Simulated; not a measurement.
# K2LiAlF6: spectral function in the small cell's zone, part 2 of 2

Aim: the bands of K2LiAlF6 unfolded onto the small cell's zone, to see what the superstructure does to them.

DFT, r2SCAN, plane-wave PAW, default files, scalar-relativistic.

So far: The structure; Effective bands.

## (2) Effective bands (continued)

Window up to 13.3 eV. Shell moments, by row:

```tsv
element	shell	occupied states an atom	centre of occupied part (eV)	rms width of occupied part (eV)	centre up to the window's top (eV)	rms width up to the window's top (eV)
K	4s	0.1605	-11.7	9.722	7.523	9.362
K	3p	5.847	-9.091	0.345	-9.091	0.345
K	4p*	0.2094	-1.654	0.899	11.28	3.772
Al	3s	0.4467	-12.54	8.767	1.007	13.44
Al	3p	1.081	-13.13	9.003	0.7751	13.99
F	2s	1.851	-20.79	2.409	-19.3	7.158
F	2p	5.77	-1.552	1.341	-1.403	1.936
Li	2s	0.2112	-11.54	9.045	7.488	9.818
Li	2p*	0.09173	-1.646	1.049	11.87	2.649
```

Shapes are the site's partial DOS without matrix elements, which overweights lines from ligand s bands. Emission peaks, by row:

```tsv
line	energy (eV)	height (%)
Al K-beta	-21.1	65.53
Al K-beta	-9.103	9.76
Al K-beta	-2.803	100
Al L2,3	-21.75	27.7
Al L2,3	-4.203	100
F K	-4.153	13.61
F K	-2.703	42.19
F K	-1.803	69.36
F K	-0.7027	100
```

Recipe: projected DOS times atomic cross section and asymmetry factor (unpolarised light, 60° from the beam), occupied states only, Fermi edge at 300 K, a Lorentzian width of 0.2 eV growing by 0.08 eV per eV of binding energy, and a resolution of 0.45 eV. Curves are cut 10 eV under the photon energy, above any shell that the free atom's threshold puts out of reach, or at the lower edge of the window: 8.1 eV at 21.2 eV, 23.3 eV at 150 eV, 23.3 eV at 1486.7 eV, 23.3 eV at 2150 eV and 23.3 eV at 8047.8 eV. A star in tables and legends marks shells that hold the states left over by the projection (0.5 % of the filled ones), a stand-in for orbitals that the files don't project on. Matrix elements of the solid and inelastic losses aren't modelled, nor non-dipole terms, which matter above 3 keV.

How the area divides among the shells (%):

```tsv
shell	21.2 eV	150 eV	1486.7 eV	2150 eV	8047.8 eV
K 3p	0.0	17.7	32.6	31.1	21.2
F 2s	0.0	20.5	52.2	57.0	73.5
F 2p	99.8	61.4	14.3	11.0	3.8
```

Cross sections used, in Mb an electron:

```tsv
shell	21.2 eV	150 eV	1486.7 eV	2150 eV	8047.8 eV
K 3p	-	0.13	8.2e-4	2.7e-4	3.4e-6
F 2s	-	0.17	0.0014	5.4e-4	1.2e-5
F 2p	2.0	0.16	1.3e-4	3.4e-5	2.1e-7
```

States with weight above 0.08 nearest the zero at Γ of the zone, within the window kept, -4.6 to 11.9 eV (levels that the program groups as degenerate share a row):

```tsv
E (eV)	weight, total
-4.60	0.25
-3.00	2.44
-1.95	0.25
-1.26	0.49
-0.75	2.75
-0.42	2.60
0.00	0.26
8.83	0.95
11.08	2.00
11.52	0.10
```

States with weight above 0.08 nearest the zero at X of the zone, within the window kept, -4.6 to 11.9 eV (levels that the program groups as degenerate share a row):

```tsv
E (eV)	weight, total
-2.62	0.37
-2.07	0.65
-1.68	0.85
-1.40	0.78
-1.27	0.24
-0.99	0.92
-0.95	0.26
-0.65	1.73
-0.56	1.14
-0.02	0.09
```

States with weight above 0.08 nearest the zero at M of the zone, within the window kept, -4.6 to 11.9 eV (levels that the program groups as degenerate share a row):

```tsv
E (eV)	weight, total
-2.62	0.63
-2.46	0.92
-2.07	0.35
-1.68	1.15
-1.40	0.22
-1.27	0.76
-0.95	1.74
-0.65	0.27
-0.56	0.86
-0.02	0.91
```

States with weight above 0.08 nearest the zero at R of the zone, within the window kept, -4.6 to 11.9 eV (levels that the program groups as degenerate share a row):

```tsv
E (eV)	weight, total
-4.60	0.75
-3.00	0.56
-1.95	2.75
-1.26	1.51
-0.75	0.26
-0.42	0.40
0.00	2.74
11.52	2.90
```

At this level the gap is 8.83 eV on the path.

## (3) Another try

In this try the input is made faulty on purpose, to show what that does.

This step: DFT, r2SCAN, plane-wave PAW, default files, scalar-relativistic; changed: crystal.lattice = [[0.0, 7.40961604, 7.40961604], [7.40961604, 0.0, 7.40961604], [7.40961604, 7.40961604, 0.0]], scf.max_iter = 50.

The cell differs from the one that the last finished run ended in (a 5.545 → 10.479 Å, b 5.545 → 10.479 Å, c 5.545 → 10.479 Å).

Input file input.yaml:

```yaml
crystal:
  lattice:
    - [0.0, 7.40961604, 7.40961604]
    - [7.40961604, 0.0, 7.40961604]
    - [7.40961604, 7.40961604, 0.0]
  atoms:
    - { symbol: K, position: [0.75, 0.75, 0.75] }
    - { symbol: K, position: [0.25, 0.25, 0.25] }
    - { symbol: Al, position: [0.0, 0.0, 0.0] }
    - { symbol: F, position: [0.7689, 0.7689, 0.2311] }
    - { symbol: F, position: [0.2311, 0.2311, 0.7689] }
    - { symbol: F, position: [0.7689, 0.2311, 0.7689] }
    - { symbol: F, position: [0.2311, 0.7689, 0.7689] }
    - { symbol: F, position: [0.2311, 0.7689, 0.2311] }
    - { symbol: F, position: [0.7689, 0.2311, 0.2311] }
    - { symbol: Li, position: [0.5, 0.5, 0.5] }
kpoints:
  mp_grid: { grid: [6, 6, 6] }
scf:
  occupations: { method: fermi_dirac, width: 0.02 }
  n_extra_bands: 10
  max_iter: 50
hamiltonian:
  xc: r2scan
  pseudopotentials: { kind: paw }
output:
  forces: true
  stress: true
  eigenstates:
    kpoints:
      - [0.0, 0.0, 0.0]
      - [0.25, 0.0, 0.25]
      - [0.5, 0.0, 0.5]
      - [0.5, 0.25, -0.25]
      - [0.5, 0.5, 0.0]
      - [0.375, 0.375, -0.25]
      # [... 7 more points ...]
      - [-0.375, 0.25, -0.375]
      - [-0.25, -0.25, 0.0]
    e_range: [-12.0, 8.0]
    unfold: { supercell_matrix: [[0, 1, 1], [1, 0, 1], [1, 1, 0]] }
```

Command:

```bash
$ dft run input.yaml --threads 2 --pin off --max-ram 6144MiB --backend cpu --events-out ev --progress --plain --runs-dir out
```

Numbers of over 12 decimals in the logs are rounded to 6 here.

What it wrote:

```text
[...]
Crystal: 10 atoms, lattice volume = 813.612 Å³
Basis set: ecut = 500 eV, 20539 PW (Γ), exchange–correlation on 320×320×320 points (64 copies of the dense FFT grid, shifted against one another)
Bands: 43, of which v1, the nominal top of the filled ones, is band 33 counted from 1 (32 counted from 0)
Symmetry: 48 space group operations
[...]
k-points: 16 of 216
[...]
SCF iter   1: F=—  HF=-8679.226299 eV  |F-HF|=—  |Δ(HF+E_count)|=         —  Δρ=1.49e-2  dr2=3.62e0  dr2_τ=1.62e-1  ethr=1.77e-3  ⟨swp⟩=6.1  Hψ=3072  notcnv=0  defer=10
[...]
SCF iter  11: F=-8678.298197 eV  HF=-8678.298197 eV  |F-HF|=6.54e-9  |Δ(HF+E_count)|=   9.67e-8  Δρ=1.76e-6  dr2=8.58e-9  dr2_τ=3.67e-10  ethr=1.52e-10  ⟨swp⟩=18.1  Hψ=3996  notcnv=0
SCF 1 converged in 11 iterations: F = -8678.298197 eV  dr2 = 8.58e-9
[...]
NSCF: frozen V_eff on 15 k-points
SCF converged after 11 iterations
Free energy (F): -8678.298197 eV
[...]
Internal energy: -8678.216024 eV  (E = F + TS)
E sigma→0 (E₀):  -8678.257110 eV
Entropy (-TS):   -0.082172 eV (-8.217 meV/atom)
Fermi energy:    -4.661022 eV
[...]
--- Forces (eV/Å), atoms counted from 1 ---
  atom   1  K      0.00000000    -0.00000000     0.00000000
  atom   2  K     -0.00000000    -0.00000000     0.00000000
  atom   3  Al     0.00000000     0.00000000    -0.00000000
  atom   4  F     -0.00000000     0.00000000     0.27716060
  atom   5  F     -0.00000000    -0.00000000    -0.27716060
  atom   6  F      0.00000000     0.27716060     0.00000000
  atom   7  F      0.27716060    -0.00000000     0.00000000
  atom   8  F     -0.00000000    -0.27716060    -0.00000000
  atom   9  F     -0.27716060     0.00000000    -0.00000000
  atom  10  Li     0.00000000    -0.00000000    -0.00000000
  max |Σ_I F_I| component: 1.67e-16 eV/Å
--- Stress (GPa, compression-positive) ---
       -1.681440       0.000000      -0.000000
       -0.000000      -1.681440       0.000000
        0.000000       0.000000      -1.681440
  P = ⅓ Tr σ = -1.6814 GPa (-16.814 kbar)
--- Band table (eV; the first three rows and the last of 16) ---
  k-point 0: bands = [... 29 lower, -4.7303, -4.7104, -4.7104, -4.7104, -4.6673, -0.2636, -0.2636, -0.2636, ... 6 higher]
  k-point 1: bands = [... 29 lower, -4.7294, -4.7119, -4.7119, -4.7113, -4.6617, -0.3184, -0.2624, -0.2624, ... 6 higher]
  k-point 2: bands = [... 29 lower, -4.7272, -4.7153, -4.7153, -4.7135, -4.6513, -0.3715, -0.2602, -0.2602, ... 6 higher]
  k-point 15: bands = [... 29 lower, -4.7331, -4.7228, -4.7188, -4.7130, -4.6409, -0.3234, -0.2916, -0.2862, ... 6 higher]
```

Run time: 85 s. Hardware: 2 threads of Arm Neoverse V1, shared host; peak memory 3.3 GiB.

Residual by cycle:

cycle, log10 residual and a bar from the least value:
```
        1        0.6 ##############################
        2        0.1 #############################
        3        0.0 ############################
        4       -1.2 ########################
        5       -2.0 #####################
        6       -2.5 ####################
        7       -4.1 ##############
        8       -4.3 #############
        9       -5.4 #########
       10       -6.5 #####
       11       -8.1
```

The cycle converged. A setting was moved off its sound value on purpose, so this run is a test.

The fault put into the input: a lattice typed in bohr (crystal.lattice).

Side by side:

```tsv
quantity	this run	sound run	difference
free energy (eV)	-8678.3	-8706.6	28.3
energy at zero smearing (eV)	-8678.3	-8706.6	28.3
Fermi energy (eV)	-4.6610	6.1556	-10.8
pressure (GPa)	-1.6814	0.10076	-1.78
```

The pressure changes sign: -1.68 GPa against 0.101 GPa.

## (4) Outcome

- least gap of the main run, on its meshes and path: 8.83 eV
- valence top among the solved points: 0.00 eV, weight 0.91 at (0.50, 0.50, 0.50) of the small cell's zone
- conduction bottom among the solved points: 8.83 eV, weight 0.95 at (0.00, 0.00, 0.00) of the small cell's zone
- weight of the stored levels near the edges (6 eV each way at most) held by levels of under half a state: 16 %, in 7.6 levels a point
- strongest listed peak within 13 eV of the zero, at 1486.7 eV: 9.1 eV binding, mostly K 3p
- strongest listed peak within 13 eV of the zero, at 21.2 eV: 0.7 eV binding, mostly F 2p

In words: In K2LiAlF6, 60 % of the unfolded weight of the stored levels near the edges (6 eV each way at most) lies in levels of weight 0.8 or more, which follow one band of the small cell, and 16 % in levels under 0.5; close or degenerate levels can share a band's weight without a visible splitting, and the cell has a gap of 8.83 eV. At 1486.7 eV the valence spectrum has its highest listed peaks within 13 eV at 0.7 eV (F 2p) and 9.1 eV (K 3p). The shell named is the one with most of the intensity, cross sections included, not always the one with most states there. In the main run, from 1486.7 eV towards hard X-rays the F 2s share grows by 21 points, as its cross section falls more slowly with photon energy than those of the shells it gains on. Semilocal Kohn–Sham gaps are too small. The small cell is a construct: the lattice that results if the sites told apart by the superstructure are taken as alike. No such crystal need exist. Point labels of the unfolded spectra are those of the small cell's ideal zone; band tables of other cells use their own zones, and a strained cell shifts the points a little. In an ordered cell, fractional weights come from the new period, which folds the small cell's bands onto each other and mixes them.

[Logs are printed without paths, hosts, clocks, repeated set-up lines and the standing remarks that a program may print on its own settings, such as how far it seeks lower states.]

[Hosts, paths, dates, database ids (printed as entryN), source tags and the programs' standing remarks are cut or masked in the printed files.]

[Maps of the electrostatic potential energy from the program leave out the sawtooth potential of an applied field or a dipole correction, so their vacuum need not be flat; work functions include it.]
